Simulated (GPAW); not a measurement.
AlAs (F-43m): refractive index against wavelength

The refractive index of AlAs (F-43m) below the direct gap (2.06 eV on the mesh) is read from one computed spectrum, n = √(Re ε).

Cell: a, b, c = 4.003, 4.003, 4.003 Å (primitive vectors), 2 atoms.

Method: GPAW 26.7.0, PBE, RPA, k-mesh 13×13×13, local fields up to 70 eV, Lorentzian half width 0.12 eV.

Launch of the response step: `OMP_NUM_THREADS=1 python df.py`. The run took 2.0 min, its band step included, on 1 thread of Arm Neoverse V1 (shared host).

| wavelength (nm) | photon energy E (eV) | n |
| --- | --- | --- |
| 3000 | 0.413 | 2.9356 |
| 2000 | 0.620 | 2.9508 |
| 1550 | 0.800 | 2.9697 |
| 1310 | 0.946 | 2.9891 |
| 1064 | 1.165 | ? |
| 850 | 1.459 | 3.0942 |

In the single-oscillator model n² − 1 = E₀E_d/(E₀² − E²), so 1/(n² − 1) = E₀/E_d − E²/(E₀E_d) is linear in E².

Working, on the rows shown:

| x = E² (eV²) | y = 1/(n² − 1) |
| --- | --- |
| 0.170801 | 0.131272 |
| 0.384302 | 0.129748 |
| 0.639837 | 0.127892 |
| 0.895757 | 0.126028 |
| 2.12762 | 0.116631 |

Means: x̄ = 0.84366, ȳ = 0.12631. Σ(x − x̄)(y − ȳ) = -0.01768, Σ(x − x̄)² = 2.357. Slope = -0.01768 / 2.357 = -0.007504; intercept = ȳ − slope · x̄ = 0.13265. Turned back into n, the line misses the rows shown by at most 0.0011.

Q: What does the fit predict for the withheld row, and how well does it do?

A: At x = 1.3578 the line gives y = 0.12246, that is 3.0276. The run gave 3.0262, so the interpolation is off by 0.0014, 0.9 % of the range in the table.

Refitted with all rows, the slope is -0.007483 and the intercept 0.13265. These give E₀ = √(intercept/−slope) = 4.21 eV and E_d = E₀/intercept = 31.7 eV; E₀ is 2.0 times the direct gap. The electronic limit at long wavelengths, without lattice vibrations, is n = √(1 + 1/intercept) = 2.922. Excitons are left out; PBE gaps are as a rule too small. The values come from a sum over the points of one k-mesh and carry its error, which grows as the direct gap shrinks. Spin-orbit coupling is left out.
